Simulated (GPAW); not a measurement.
## AlAs (F-43m): refractive index against wavelength

The refractive index of AlAs (F-43m) below the direct gap (2.06 eV on the mesh) is read from one computed spectrum, n = √(Re ε).

Cell: a, b, c = 4.003, 4.003, 4.003 Å (primitive vectors), 2 atoms.

Method: GPAW 26.7.0, PBE, RPA, k-mesh 11×11×11, local fields up to 50 eV, Lorentzian half width 0.15 eV.

Launch of the response step: `OMP_NUM_THREADS=1 python df.py`. The run took 33 s, its band step included, on 1 thread of Intel(R) Xeon(R) Platinum 8375C CPU @ 2.90GHz (Ice Lake), on a shared host.

| wavelength (nm) | photon energy E (eV) | n |
| --- | --- | --- |
| 3000 | 0.413 | 2.9812 |
| 2000 | 0.620 | 2.9973 |
| 1550 | 0.800 | 3.0173 |
| 1310 | 0.946 | 3.0381 |
| 1064 | 1.165 | ? |
| 850 | 1.459 | 3.1507 |

In the single-oscillator model n² − 1 = E₀E_d/(E₀² − E²), so 1/(n² − 1) = E₀/E_d − E²/(E₀E_d) is linear in E².

Working, on the rows shown:

| x = E² (eV²) | y = 1/(n² − 1) |
| --- | --- |
| 0.170801 | 0.126782 |
| 0.384302 | 0.125254 |
| 0.639837 | 0.123394 |
| 0.895757 | 0.121506 |
| 2.12762 | 0.112021 |

Means: x̄ = 0.84366, ȳ = 0.12179. Σ(x − x̄)(y − ȳ) = -0.01783, Σ(x − x̄)² = 2.357. Slope = -0.01783 / 2.357 = -0.007568; intercept = ȳ − slope · x̄ = 0.12818. Turned back into n, the line misses the rows shown by at most 0.0012.

Task: What does the fit predict for the withheld row, and how well does it do?

Result: At x = 1.3578 the line gives y = 0.1179, that is 3.0792. The run gave 3.0776, so the interpolation is off by 0.0016, 1.0 % of the range in the table.

Refitted with all rows, the slope is -0.007545 and the intercept 0.12818. These give E₀ = √(intercept/−slope) = 4.12 eV and E_d = E₀/intercept = 32.2 eV; E₀ is 2.0 times the direct gap. The electronic limit at long wavelengths, without lattice vibrations, is n = √(1 + 1/intercept) = 2.967. Excitons are left out; PBE gaps are as a rule too small. The values come from a sum over the points of one k-mesh and carry its error, which grows as the direct gap shrinks. Spin-orbit coupling is left out.
